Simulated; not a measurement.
# A Hubbard U under G0W0: VBiO4 (I4_1/a)

Aim: G0W0 for VBiO4 (I4_1/a) as the U on V d of the start is raised.

Program: an electronic-structure code. Level of theory: G0W0 on a series of starts, plane waves, PAW. Results are calculated unless marked as measured.

Most raw output is cut from this account.

## Step 1: The structure

The structure is tetragonal, space group I4_1/a (No. 88). Conventional cell: a = 5.122 Å, b = 5.122 Å, c = 11.592 Å, α = 90.00°, β = 90.00°, γ = 90.00°. Nearest to V lie 4 O at 1.73 Å. Bi has 8 O at 2.42 to 2.47 Å nearest. O has 1 V at 1.73 Å and 2 Bi at 2.42 to 2.47 Å nearest. Farther neighbours and most contacts between anions are not listed.

The cell and positions are those that the Materials Project relaxed with its own functionals (PBE, PBE+U or r2SCAN), kept fixed. Spin-orbit coupling is left out unless a step names it.

## Step 2: Start PBE

Now the one-shot GW correction: screening in the RPA, then the self-energy of the levels asked for. This step takes PAW set soft_1 files.

This step: G0W0 on PBE, plane waves, PAW; PAW set soft_1.

input.yaml

```yaml
crystal:
  lattice:
    - [-2.56105292, 2.56105292, 5.7960647]
    - [2.56105292, -2.56105292, 5.7960647]
    - [2.56105292, 2.56105292, -5.7960647]
  atoms:
    - { symbol: V, position: [0.5, 0.5, 0.0] }
    - { symbol: V, position: [0.25, 0.75, 0.5] }
    - { symbol: Bi, position: [0.0, 0.0, 0.0] }
    - { symbol: Bi, position: [0.75, 0.25, 0.5] }
    - { symbol: O, position: [0.17085109, 0.56190276, 0.89100626] }
    - { symbol: O, position: [0.31190276, 0.9208965, 0.89105167] }
    - { symbol: O, position: [0.02984483, 0.42085109, 0.10894833] }
    - { symbol: O, position: [0.6708965, 0.27984483, 0.10899374] }
    - { symbol: O, position: [0.0791035, 0.97015517, 0.39100626] }
    - { symbol: O, position: [0.72015517, 0.82914891, 0.39105167] }
    - { symbol: O, position: [0.57914891, 0.68809724, 0.60899374] }
    - { symbol: O, position: [0.43809724, 0.3291035, 0.60894833] }
kpoints:
  mp_grid: { grid: [4, 4, 4] }
hamiltonian:
  xc: pbe
  pseudopotentials: { kind: paw, paw: { folder: soft_1 } }
scf:
  occupations: { method: fixed }
gw:
  n_empty_bands: 634
  ecut_chi: 150.0
  qp_bands: [v4, c4]
  qp_kpoints: band_edges
  screening: { model: contour_deformation }
```

On the command line:

```
$ dft run input.yaml --threads 3 --pin off --max-ram 92160MiB --backend cuda --events-out ev --progress --plain --runs-dir out --devices 1 --max-vram 13GiB
```

It took 82 s on 1 × NVIDIA H100 80GB HBM3 (shared by 6 runs) with 3 threads of AMD EPYC 7R13 (Zen 3), shared host; peak memory 2.6 GiB; 2.4 min of CPU time.

This step gave:

```
bands summed                                 : 686
RPA ε∞ on this mesh (eigenvalues)            : 6.061, 7.264, 7.264
plane waves in the screening matrix          : 615
q-points in the mesh                         : 64
G0W0 gap on the mesh                         : 3.532 eV
k of the valence top                         : 0, 0.25, 0.25
k of the conduction bottom                   : 0, -0.5, 0
starting gap on the mesh                     : 2.217 eV
Z at the valence top                         : 0.7335
Z at the conduction bottom                   : 0.7155
least direct G0W0 gap on the computed points : 3.534 eV
```

The gap on the mesh goes from 2.22 eV to 3.53 eV, a correction of +1.32 eV. Between the two edge states, bare exchange in place of the xc potential would open the gap by 10.53 eV, and correlation takes back 9.22 eV.

## Step 3: Start PBE+U(V-d,2)

A Hubbard term shifts the chosen shell in the start, and with it the screening and the orbitals.

This step: G0W0 on PBE+U, plane waves, PAW; PAW set soft_1.

Edit input.yaml of step 2 so:

```diff
@@ -22,2 +22,5 @@
   xc: pbe
+  hubbard:
+    projectors: ortho-atomic
+    sites: [{ species: V, l: d, u_eff: 2.0 }]
   pseudopotentials: { kind: paw, paw: { folder: soft_1 } }
```

It took 2 min on 1 × NVIDIA H100 80GB HBM3 (shared by 6 runs) with 3 threads; peak memory 2.7 GiB.

This step gave:

```yaml
bands_summed: 686
rpa_eps_infinity_on_this_mesh_eigenvalues: 5.999, 7.130, 7.130
plane_waves_in_the_screening_matrix: 615
q_points_in_the_mesh: 64
g0w0_gap_on_the_mesh: 3.424 eV
k_of_the_valence_top: 0, 0.25, 0.25
k_of_the_conduction_bottom: 0.25, -0.25, 0.25
starting_gap_on_the_mesh: 2.286 eV
z_at_the_valence_top: 0.7349
z_at_the_conduction_bottom: 0.7152
least_direct_g0w0_gap_on_the_computed_points: 3.424 eV
```

Against the run with 4×4×4 mesh, 634 empty bands, screening to 150 eV, PAW set soft_1 files on PBE, the gap moves by −0.11 eV, while the start moved by +0.07 eV.

## Step 4: Start PBE+U(V-d,6)

Edit input.yaml of step 3 so:

```diff
@@ -24,3 +24,3 @@
     projectors: ortho-atomic
-    sites: [{ species: V, l: d, u_eff: 2.0 }]
+    sites: [{ species: V, l: d, u_eff: 6.0 }]
   pseudopotentials: { kind: paw, paw: { folder: soft_1 } }
```

It took 1.9 min on 1 × NVIDIA H100 80GB HBM3 (shared by 6 runs) with 3 threads; peak memory 2.7 GiB.

Numbers from this step:

```
bands summed                                 : 686
RPA ε∞ on this mesh (eigenvalues)            : 5.860, 6.818, 6.818
plane waves in the screening matrix          : 615
G0W0 gap on the mesh                         : 3.190 eV
k of the valence top                         : 0.25, -0.25, 0.25
k of the conduction bottom                   : 0.25, -0.25, 0.25
starting gap on the mesh                     : 2.498 eV
least direct G0W0 gap on the computed points : 3.190 eV
```

Against the run with 4×4×4 mesh, 634 empty bands, screening to 150 eV, PAW set soft_1 files on PBE+U(V-d,2), the gap moves by −0.23 eV, while the start moved by +0.21 eV.

## Step 5: Start PBE+U(V-d,8)

Edit input.yaml of step 4 so:

```diff
@@ -24,3 +24,3 @@
     projectors: ortho-atomic
-    sites: [{ species: V, l: d, u_eff: 6.0 }]
+    sites: [{ species: V, l: d, u_eff: 8.0 }]
   pseudopotentials: { kind: paw, paw: { folder: soft_1 } }
```

Wall time 2.5 min (1 × NVIDIA H100 80GB HBM3 (shared by 6 runs) with 3 threads); peak memory 2.6 GiB.

Numbers from this step:

```yaml
bands_summed: 686
rpa_eps_infinity_on_this_mesh_eigenvalues: 5.783, 6.639, 6.639
plane_waves_in_the_screening_matrix: 615
g0w0_gap_on_the_mesh: 3.074 eV
k_of_the_valence_top: 0.25, -0.25, 0.25
k_of_the_conduction_bottom: 0, -0.5, 0
starting_gap_on_the_mesh: 2.668 eV
least_direct_g0w0_gap_on_the_computed_points: 3.075 eV
```

Against the run with 4×4×4 mesh, 634 empty bands, screening to 150 eV, PAW set soft_1 files on PBE+U(V-d,6), the gap moves by −0.12 eV, while the start moved by +0.17 eV.

## Step 6: The series

All with 4×4×4 mesh, 634 empty bands, screening to 150 eV, PAW set soft_1 files. Times are wall times on 1 × NVIDIA H100 80GB HBM3 (shared by 6 runs) with 3 threads of AMD EPYC 7R13 (Zen 3), shared host, good to a factor of about two.

```tsv
U on V d (eV)	starting gap (eV)	G0W0 gap (eV)	shift (eV)	mean RPA ε∞	time
0	2.22	3.53	+1.32	6.86	82 s
2	2.29	3.42	+1.14	6.75	2 min
6	2.50	3.19	+0.69	6.50	1.9 min
8	2.67	3.07	+0.41	6.35	2.5 min
```

## Step 7: What came out

```json
{
 "PBE": "start 2.22 eV, G0W0 3.53 eV",
 "PBE+U(V-d,2)": "start 2.29 eV, G0W0 3.42 eV",
 "PBE+U(V-d,6)": "start 2.50 eV, G0W0 3.19 eV",
 "PBE+U(V-d,8)": "start 2.67 eV, G0W0 3.07 eV",
 "known limits": "not at the basis limit; no spin polarisation; d states lean on the start; no spin-orbit coupling"
}
```

**Reading.** From 0 to 8 eV the starting gap changes by +0.45 eV and the G0W0 gap by −0.46 eV, while the mean ε∞ goes from 6.86 to 6.35. The correction stays positive over the whole series, so no start here reproduces itself. Bands and cutoff are finite, so the gap is not at the basis limit. The miss can reach some tenths of an eV and take either sign; the mesh is an error of its own. Where an edge is built on 6p states of lead, bismuth or thallium, scalar-relativistic gaps usually stand too wide, by a few tenths to over one eV. The runs have no spin polarisation. For a closed low-spin shell that is the natural state; where a d or f shell is open it is a constraint, and the gap is then not the crystal's own. With d states at the gap, one-shot GW leans hard on its start. The many-body steps are scalar-relativistic: spin-orbit coupling is not in them.

[Paths, hosts, dates, memory and timing lines, banners, echoed tables and standing remarks are left out of the program output.]

[Logs are printed without paths, hosts, clocks, repeated set-up lines and the standing remarks that a program may print on its own settings, such as how far it seeks lower states.]

[Runs of the session that timed out or met a known fault of the program may be left out.]

[Cells called generated may have been cut or substituted from an entry of the Crystallography Open Database or the Materials Project.]

[Hosts, paths, dates, database ids (printed as entryN), source tags and the programs' standing remarks are cut or masked in the printed files.]
